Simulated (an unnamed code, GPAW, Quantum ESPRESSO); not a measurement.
# Angle-resolved view of monolayer T-ZrS2, part 5 of 9

Aim: the bands that angle-resolved photoemission would see on monolayer T-ZrS2, and the vacuum level.

unnamed code, Quantum ESPRESSO 7.5 and GPAW 26.7.0; DFT, PBEsol, plane-wave PAW, default files, scalar-relativistic (the session's first sound run).

So far. Step 4 (Bands by layer): The largest force component on a free atom is 0.050 eV/Å, a little over the usual target of 0.03 eV/Å.

## (8) Projected DOS and spectra

Level of this step: DFT, PBEsol, plane waves, ultrasoft GBRV pseudopotentials, scalar-relativistic (Quantum ESPRESSO).

projwfc.x splits the states by atom and shell, which the spectra need, since each shell has its own cross section.

projwfc.in

```
&projwfc
  prefix = 'pes'
  outdir = './tmp'
  filpdos = 'pes'
  ngauss = 0
  degauss = 0.00882
  DeltaE = 0.05
  Emin = -31.51
  Emax = 10.49
/
```

The run is started by

```console
$ OMP_NUM_THREADS=1 mpirun -n 4 projwfc.x -in projwfc.in > projwfc.out
```

What it wrote:

```text
[banner, memory and clock lines left out]
Program PROJWFC v.7.5 starts

          URL

     ./tmp/pes.save/

     IMPORTANT: XC functional enforced from input :
     Exchange-correlation= PBESOL
                           (   1   4  10   8   0   0   0)
     Any further DFT definition will be discarded
     Please, verify this is what you really want

     negative rho (up, down):  6.305E-02 0.000E+00

     Gaussian broadening (read from input): ngauss,degauss=   0    0.008820

     Calling projwave ....
     one sub-group per band group will be used

     linear algebra parallelized on   4 procs

  Problem Sizes
  natomwfc =           21
  nx       =           11
  nbnd     =           20
  nkstot   =           19
  npwx     =         1474
  nkb      =           54

     Atomic states used for projection
     (read from pseudopotential files):

     state #   1: atom   1 (S  ), wfc  1 (l=0 m= 1)
     state #   2: atom   1 (S  ), wfc  2 (l=1 m= 1)
     state #   3: atom   1 (S  ), wfc  2 (l=1 m= 2)
     state #   4: atom   1 (S  ), wfc  2 (l=1 m= 3)
     state #   5: atom   2 (Zr ), wfc  1 (l=0 m= 1)
     state #   6: atom   2 (Zr ), wfc  2 (l=1 m= 1)
     state #   7: atom   2 (Zr ), wfc  2 (l=1 m= 2)
     state #   8: atom   2 (Zr ), wfc  2 (l=1 m= 3)
     state #   9: atom   2 (Zr ), wfc  3 (l=2 m= 1)
     state #  10: atom   2 (Zr ), wfc  3 (l=2 m= 2)
     state #  11: atom   2 (Zr ), wfc  3 (l=2 m= 3)
     state #  12: atom   2 (Zr ), wfc  3 (l=2 m= 4)
     state #  13: atom   2 (Zr ), wfc  3 (l=2 m= 5)
     state #  14: atom   2 (Zr ), wfc  4 (l=0 m= 1)
     state #  15: atom   2 (Zr ), wfc  5 (l=1 m= 1)
     state #  16: atom   2 (Zr ), wfc  5 (l=1 m= 2)
     state #  17: atom   2 (Zr ), wfc  5 (l=1 m= 3)
     state #  18: atom   3 (S  ), wfc  1 (l=0 m= 1)
     state #  19: atom   3 (S  ), wfc  2 (l=1 m= 1)
     state #  20: atom   3 (S  ), wfc  2 (l=1 m= 2)
     state #  21: atom   3 (S  ), wfc  2 (l=1 m= 3)

 k =   0.0000000000  0.0000000000  0.0000000000
==== e(   1) =   -50.64448 eV ====
     psi = 0.971*[#   5]+0.010*[#  14]+0.007*[#   2]+0.007*[#  19]+0.002*[#   9]
          +0.002*[#   1]+0.002*[#  18]
    |psi|^2 = 1.000
==== e(   2) =   -28.76456 eV ====
     psi = 0.976*[#   6]+0.009*[#  15]+0.006*[#   1]+0.006*[#  18]+0.002*[#   2]
          +0.002*[#  19]
    |psi|^2 = 1.000
==== e(   3) =   -28.59324 eV ====
     psi = 0.489*[#   7]+0.489*[#   8]+0.008*[#  16]+0.008*[#  17]+0.001*[#   3]
          +0.001*[#   4]+0.001*[#  20]+0.001*[#  21]
    |psi|^2 = 1.000
==== e(   4) =   -28.59324 eV ====
     psi = 0.489*[#   7]+0.489*[#   8]+0.008*[#  16]+0.008*[#  17]+0.001*[#   3]
          +0.001*[#   4]+0.001*[#  20]+0.001*[#  21]
    |psi|^2 = 1.000
==== e(   5) =   -14.47458 eV ====
     psi = 0.371*[#  14]+0.300*[#   1]+0.300*[#  18]+0.015*[#   5]+0.005*[#   2]
          +0.005*[#  19]+0.003*[#   9]
    |psi|^2 = 0.999
==== e(   6) =   -13.25025 eV ====
     psi = 0.349*[#   1]+0.349*[#  18]+0.279*[#  15]+0.021*[#   6]
    |psi|^2 = 0.998
==== e(   7) =    -5.83623 eV ====
     psi = 0.303*[#   9]+0.297*[#   2]+0.297*[#  19]+0.034*[#   1]+0.034*[#  18]
          +0.016*[#  14]+0.013*[#   5]
    |psi|^2 = 0.993
==== e(   8) =    -4.65214 eV ====
     psi = 0.180*[#  12]+0.180*[#  13]+0.129*[#   3]+0.129*[#   4]+0.129*[#  20]
          +0.129*[#  21]+0.058*[#  10]+0.058*[#  11]
    |psi|^2 = 0.993
==== e(   9) =    -4.65214 eV ====
     psi = 0.180*[#  12]+0.180*[#  13]+0.129*[#   3]+0.129*[#   4]+0.129*[#  20]
          +0.129*[#  21]+0.058*[#  10]+0.058*[#  11]
    |psi|^2 = 0.993
==== e(  10) =    -2.86698 eV ====
     psi = 0.462*[#   2]+0.462*[#  19]+0.053*[#  15]+0.005*[#   1]+0.005*[#  18]
          +0.002*[#   6]
    |psi|^2 = 0.990
==== e(  11) =    -1.94567 eV ====
     psi = 0.244*[#   3]+0.244*[#   4]+0.244*[#  20]+0.244*[#  21]+0.006*[#  16]
          +0.006*[#  17]+0.002*[#   7]+0.002*[#   8]
    |psi|^2 = 0.991
==== e(  12) =    -1.94567 eV ====
     psi = 0.244*[#   3]+0.244*[#   4]+0.244*[#  20]+0.244*[#  21]+0.006*[#  16]
          +0.006*[#  17]+0.002*[#   7]+0.002*[#   8]
    |psi|^2 = 0.991
==== e(  13) =    -0.31928 eV ====
     psi = 0.316*[#  10]+0.316*[#  11]+0.166*[#  12]+0.166*[#  13]+0.003*[#   3]
          +0.003*[#   4]+0.003*[#  20]+0.003*[#  21]
    |psi|^2 = 0.974
==== e(  14) =    -0.31928 eV ====
     psi = 0.316*[#  10]+0.316*[#  11]+0.166*[#  12]+0.166*[#  13]+0.003*[#   3]
          +0.003*[#   4]+0.003*[#  20]+0.003*[#  21]
    |psi|^2 = 0.974
==== e(  15) =     0.62420 eV ====
     psi = 0.627*[#   9]+0.132*[#   2]+0.132*[#  19]+0.021*[#  14]+0.010*[#   1]
          +0.010*[#  18]
    |psi|^2 = 0.933
==== e(  16) =     3.37729 eV ====
     psi = 0.139*[#  12]+0.139*[#  13]+0.116*[#   3]+0.116*[#   4]+0.116*[#  20]
          +0.116*[#  21]+0.107*[#  10]+0.107*[#  11]
    |psi|^2 = 0.956
[...]
psi = 0.139*[#  12]+0.139*[#  13]+0.116*[#   3]+0.116*[#   4]+0.116*[#  20]
          +0.116*[#  21]+0.107*[#  10]+0.107*[#  11]
[...]
+0.009*[#   9]
[...]
k =   0.0000000000  0.0962250449  0.0000000000
[...]
+0.004*[#  14]+0.002*[#   9]+0.001*[#   1]+0.001*[#  18]
[...]
+0.002*[#  19]
[...]
+0.001*[#   3]+0.001*[#   4]+0.001*[#  20]+0.001*[#  21]
[...]
+0.001*[#   4]+0.001*[#  20]+0.001*[#  21]
[...]
+0.016*[#   5]+0.005*[#   2]+0.005*[#  19]+0.002*[#   9]
[...]
+0.005*[#  11]+0.002*[#  12]+0.002*[#  13]
[...]
+0.018*[#  14]+0.013*[#   5]
[...]
+0.117*[#  21]+0.046*[#  10]+0.046*[#  11]+0.033*[#   2]+0.033*[#  19]
          +0.024*[#  15]
[...]
+0.132*[#  21]+0.063*[#  10]+0.063*[#  11]
[...]
+0.021*[#  20]+0.021*[#  21]+0.004*[#  10]+0.004*[#  11]+0.003*[#   1]
          +0.003*[#  12]+0.003*[#  13]+0.003*[#  18]+0.003*[#   6]
[...]
+0.030*[#  11]+0.021*[#  14]+0.016*[#   9]+0.011*[#  12]+0.011*[#  13]
          +0.008*[#   1]+0.008*[#  18]+0.005*[#   2]+0.005*[#  19]+0.003*[#  16]
          +0.003*[#  17]+0.002*[#   7]+0.002*[#   8]
[...]
+0.035*[#  11]+0.014*[#  12]+0.014*[#  13]+0.007*[#  16]+0.007*[#  17]
          +0.002*[#   7]+0.002*[#   8]
[...]
+0.019*[#   3]+0.019*[#   4]+0.019*[#  20]+0.019*[#  21]+0.006*[#  14]
          +0.004*[#   2]+0.004*[#  19]+0.003*[#   1]+0.003*[#  18]
[...]
+0.027*[#   4]+0.027*[#  20]+0.027*[#  21]
[...]
+0.022*[#  14]+0.011*[#   5]+0.010*[#  12]+0.010*[#  13]+0.003*[#   3]
          +0.003*[#   4]+0.003*[#  20]+0.003*[#  21]+0.002*[#  15]+0.001*[#   7]
[...]
+0.001*[#  18]+0.001*[#   6]
[...]
+0.001*[#   7]+0.001*[#   8]
[...]
+0.002*[#   7]+0.002*[#   8]
[...]
+0.001*[#   5]
[...]
+0.006*[#  20]+0.006*[#  21]+0.005*[#   9]+0.002*[#   5]
[...]
k =   0.0000000000  0.2886751346  0.0000000000
[...]
+0.004*[#   2]+0.004*[#  18]+0.004*[#  19]+0.001*[#   9]
[...]
+0.002*[#  14]
[...]
+0.002*[#   7]+0.002*[#   8]
[...]
+0.002*[#   7]+0.002*[#   8]
[...]
+0.002*[#  17]+0.001*[#  14]
[...]
+0.003*[#  18]
[...]
+0.002*[#   5]
[...]
+0.002*[#  19]
[...]
+0.003*[#  11]+0.002*[#   5]
[...]
+0.002*[#  14]
[...]
k =   0.0000000000  0.3849001795  0.0000000000
[...]
+0.001*[#  12]+0.001*[#  13]
[...]
+0.004*[#  20]+0.004*[#  21]+0.002*[#   1]+0.002*[#  18]
[...]
+0.005*[#   7]+0.005*[#   8]+0.005*[#   6]+0.002*[#   5]
[...]
+0.002*[#   9]
[...]
+0.001*[#   9]
[...]
+0.001*[#   5]+0.001*[#  12]+0.001*[#  13]+0.001*[#  14]
[...]
+0.003*[#   7]+0.003*[#   8]
[...]
+0.002*[#  19]+0.002*[#   9]+0.001*[#  12]+0.001*[#  13]
[...]
k =   0.0000000000  0.4811252244  0.0000000000
[...]
+0.002*[#   6]+0.002*[#   5]+0.001*[#  12]+0.001*[#  13]
[...]
+0.001*[#   9]
[...]
+0.004*[#   7]+0.004*[#   8]+0.003*[#  14]+0.002*[#  15]
[...]
k =   0.0000000000 -0.5773502692  0.0000000000
[...]
+0.008*[#  19]+0.005*[#   1]+0.005*[#  18]+0.004*[#   6]
[...]
psi = 0.457*[#  12]+0.457*[#  13]+0.039*[#  10]+0.039*[#  11]
[...]
k =   0.0833333333  0.1443375673  0.0000000000
[...]
k =   0.0833333333  0.2405626122  0.0000000000
[...]
k =   0.0833333333  0.3367876570  0.0000000000
[...]
k =   0.0833333333  0.4330127019  0.0000000000
[...]
k =   0.0833333333  0.5292377468  0.0000000000
[...]
k =   0.1666666667  0.2886751346  0.0000000000
[...]
k =   0.1666666667  0.3849001795  0.0000000000
[...]
k =   0.1666666667  0.4811252243  0.0000000000
[...]
k =   0.1666666667  0.5773502692  0.0000000000
[...]
k =   0.2500000000  0.4330127019  0.0000000000
[...]
+0.025*[#  20]+0.025*[#  21]+0.013*[#  15]
[...]
k =   0.2500000000  0.5292377468  0.0000000000
[...]
+0.005*[#  21]+0.003*[#  16]+0.003*[#  17]
[...]
+0.003*[#  18]+0.003*[#  19]+0.002*[#   6]
[...]
+0.005*[#  21]+0.001*[#   7]+0.001*[#   8]
[...]
+0.003*[#   7]+0.003*[#   8]+0.002*[#   1]+0.002*[#  18]
[...]
+0.003*[#   7]+0.003*[#   8]+0.003*[#  15]
[...]
+0.009*[#  18]+0.008*[#   6]+0.001*[#  16]+0.001*[#  17]
[...]
+0.019*[#  21]+0.010*[#  14]+0.001*[#  16]+0.001*[#  17]
[...]
+0.041*[#  21]+0.007*[#  14]+0.002*[#  15]
[...]
+0.014*[#  20]+0.014*[#  21]+0.002*[#   1]+0.002*[#  18]
[...]
+0.001*[#  14]
[...]
+0.001*[#  17]
[...]
+0.006*[#  19]+0.003*[#   6]+0.002*[#   5]
[...]
+0.006*[#  15]+0.004*[#  12]+0.004*[#  13]
[...]
k =   0.3333333333  0.5773502692  0.0000000000
[...]
+0.005*[#  21]
[...]
+0.002*[#  20]+0.002*[#  21]
[...]
+0.002*[#  20]+0.002*[#  21]
[...]
+0.005*[#  21]
[...]
+0.001*[#   2]+0.001*[#  19]
[...]
+0.001*[#   2]+0.001*[#  19]
[...]
+0.012*[#   2]+0.012*[#  19]+0.006*[#   7]+0.006*[#   8]
[...]
+0.012*[#   2]+0.012*[#  19]+0.006*[#   7]+0.006*[#   8]
[...]
+0.061*[#   9]+0.006*[#   5]
[...]
+0.002*[#  17]
[...]
+0.030*[#  18]+0.022*[#  10]+0.022*[#  11]+0.009*[#   3]+0.009*[#   4]
          +0.009*[#  20]+0.009*[#  21]+0.002*[#   7]+0.002*[#   8]+0.002*[#  16]
          +0.002*[#  17]
[...]
+0.011*[#   6]
[...]
==== e(  13) =     0.44238 eV ====
     psi = 0.903*[#   9]+0.028*[#  14]+0.008*[#   3]+0.008*[#   4]+0.008*[#  20]
          +0.008*[#  21]
    |psi|^2 = 0.965
==== e(  14) =     1.23834 eV ====
     psi = 0.274*[#  12]+0.274*[#  13]+0.084*[#  10]+0.084*[#  11]+0.057*[#   2]
          +0.057*[#  19]+0.036*[#   3]+0.036*[#   4]+0.036*[#  20]+0.036*[#  21]

    |psi|^2 = 0.977
==== e(  15) =     1.23834 eV ====
     psi = 0.274*[#  12]+0.274*[#  13]+0.084*[#  10]+0.084*[#  11]+0.057*[#   2]
          +0.057*[#  19]+0.036*[#   3]+0.036*[#   4]+0.036*[#  20]+0.036*[#  21]

    |psi|^2 = 0.977
==== e(  16) =     3.47093 eV ====
     psi = 0.175*[#  10]+0.175*[#  11]+0.071*[#  12]+0.071*[#  13]+0.052*[#   2]
          +0.052*[#  19]+0.036*[#   1]+0.036*[#  18]+0.032*[#   3]+0.032*[#   4]
          +0.032*[#  20]+0.032*[#  21]
    |psi|^2 = 0.800
==== e(  17) =     3.47093 eV ====
     psi = 0.175*[#  10]+0.175*[#  11]+0.071*[#  12]+0.071*[#  13]+0.052*[#   2]
          +0.052*[#  19]+0.036*[#   1]+0.036*[#  18]+0.032*[#   3]+0.032*[#   4]
          +0.032*[#  20]+0.032*[#  21]
    |psi|^2 = 0.800
==== e(  18) =     6.67875 eV ====
     psi = 0.192*[#  14]+0.024*[#   3]+0.024*[#   4]+0.024*[#  20]+0.024*[#  21]
          +0.016*[#   9]+0.010*[#   5]
    |psi|^2 = 0.313
==== e(  19) =     7.15943 eV ====
     psi = 0.149*[#  16]+0.149*[#  17]+0.034*[#  10]+0.034*[#  11]+0.029*[#   1]
          +0.029*[#  18]+0.015*[#   2]+0.015*[#  19]+0.003*[#  12]+0.003*[#  13]
          +0.002*[#   3]+0.002*[#   4]+0.002*[#  20]+0.002*[#  21]
    |psi|^2 = 0.468
==== e(  20) =     7.15954 eV ====
     psi = 0.149*[#  16]+0.149*[#  17]+0.034*[#  10]+0.034*[#  11]+0.029*[#   1]
          +0.029*[#  18]+0.015*[#   2]+0.015*[#  19]+0.003*[#  12]+0.003*[#  13]
          +0.002*[#   3]+0.002*[#   4]+0.002*[#  20]+0.002*[#  21]
    |psi|^2 = 0.468

Lowdin Charges:

     Atom #   1: total charge =   5.8975, s =  1.5424,
     Atom #   1: total charge =   5.8975, p =  4.3551, pz=  1.4983, px=  1.4284, py=  1.4284,
     Atom #   1: total charge =   5.8975, d =  0.0000, dz2=  0.0000, dxz=  0.0000, dyz=  0.0000, dx2-y2=  0.0000, dxy=  0.0000,
     Atom #   2: total charge =  12.1187, s =  2.3635,
     Atom #   2: total charge =  12.1187, p =  7.0379, pz=  2.3517, px=  2.3431, py=  2.3431,
     Atom #   2: total charge =  12.1187, d =  2.7173, dz2=  0.4017, dxz=  0.6274, dyz=  0.6274, dx2-y2=  0.5305, dxy=  0.5305,
     Atom #   3: total charge =   5.8975, s =  1.5424,
     Atom #   3: total charge =   5.8975, p =  4.3551, pz=  1.4983, px=  1.4284, py=  1.4284,
     Atom #   3: total charge =   5.8975, d =  0.0000, dz2=  0.0000, dxz=  0.0000, dyz=  0.0000, dx2-y2=  0.0000, dxy=  0.0000,
     Spilling Parameter:   0.0036
```

Numbers from this step:

| Item | Value |
| --- | --- |
| gap from the DOS mesh | 1.045 eV |
| share of occupied states in no projected shell | 0.0039 of the occupied states in the window |

The DOS has structure finer than the step of the table below, so its rows give means over 2 eV, whole bins alone (the curve runs from -28.8 to 5.91 eV). Peaks (eV: height): total -26.8: 19.9, -11.4: 6.92, -3.2: 5.15, -2.4: 6.28; S 3p -3.2: 3.26, -2.4: 4.1, -1.2: 3.89, -0.5: 2.69; S 3s -11.4: 5.08; Zr 4d -2.5: 1.85, 1.9: 2.06, 3.6: 3.57, 5.2: 1.78; Zr 5p -11.3: 1.15, -3.2: 0.479, -1.3: 0.193, 4.6: 0.226.

The DOS by E, zero at the valence-band maximum; means over each step; values in states/eV/cell:

```
E (eV)   total     S 3p     S 3s    Zr 4d    Zr 5p    Zr 5s  Zr 4p
   -26    2.86   0.0404   0.0121  0.00374   0.0202  0.00394   2.79
   -24       0        0        0        0        0        0      0
   -22       0        0        0        0        0        0      0
   -20       0        0        0        0        0        0      0
   -18       0        0        0        0        0        0      0
   -16       0        0        0        0        0        0      0
   -14       0        0        0        0        0        0      0
   -12    1.97  0.00834     1.39    0.169    0.298    0.101      0
   -10  0.0293   5.5e-5   0.0216   6.3e-4  0.00688   9.2e-5      0
    -8       0        0        0        0        0        0      0
    -6       0        0        0        0        0        0      0
    -4    1.83     1.13   0.0456    0.440    0.116   0.0824      0
    -2    3.30     2.37   0.0623    0.691    0.113   0.0425      0
     0   0.881    0.785  0.00636   0.0618   0.0190  0.00202      0
     2    1.65    0.345   0.0116     1.21   0.0130   0.0131      0
     4    1.97    0.341   0.0578     1.41   0.0517   0.0252      0
```

Maxima picked by a test of local sharpness, so broad peaks and shoulders can be missing; peaks within 0.45 eV of a curve's cut are left out. Valence peaks, by row:

```
photon energy (eV)  binding energy (eV)  height (% of the maximum within 13 eV)  main shell  its share (%)
              21.2                3.214                                   72.95       Zr 4d          49.93
              21.2                2.414                                     100       Zr 4d          53.02
              21.2                1.164                                   58.24        S 3p          76.03
              40.8                26.76                                   262.3       Zr 4p          99.69
              40.8                11.41                                   62.58        S 3s          72.62
              40.8                3.214                                   71.43       Zr 4d          76.23
              40.8                2.414                                     100       Zr 4d          79.23
              40.8                1.164                                   39.26       Zr 4d          52.29
              1487                26.76                                   261.8       Zr 4p          99.56
              1487                11.41                                     100        S 3s          91.64
              1487                3.214                                   45.98        S 3p          45.92
              1487                2.414                                   59.41        S 3p          46.14
              1487                1.164                                   36.33        S 3p          71.47
              5415                26.76                                   244.4       Zr 4p          99.63
              5415                11.41                                     100        S 3s          95.15
              5415                3.214                                   17.04        S 3p          29.62
              5415                2.364                                   19.44        S 3p          34.03
              5415                1.164                                   11.67        S 3p          53.19
```

Spectra as before, but with a recipe of its own (widths, and in some runs the light), which changes peak heights and what is resolved: Gaussian 0.15 eV, Lorentzian 0.2 eV plus 0.05 times the binding energy, linear light, analyser at 10°, emission 45° from the normal, Fermi edge at 300 K; some photon energies differ too.

[end of part 5 of 9]

[Logs are printed without paths, hosts, clocks, repeated set-up lines and the standing remarks that a program may print on its own settings, such as how far it seeks lower states.]

[Hosts, paths, dates, database ids (printed as entryN), source tags and the programs' standing remarks are cut or masked in the printed files.]

[Maps of the electrostatic potential energy from the unnamed code leave out the sawtooth potential of an applied field or a dipole correction, so their vacuum need not be flat; work functions include it.]
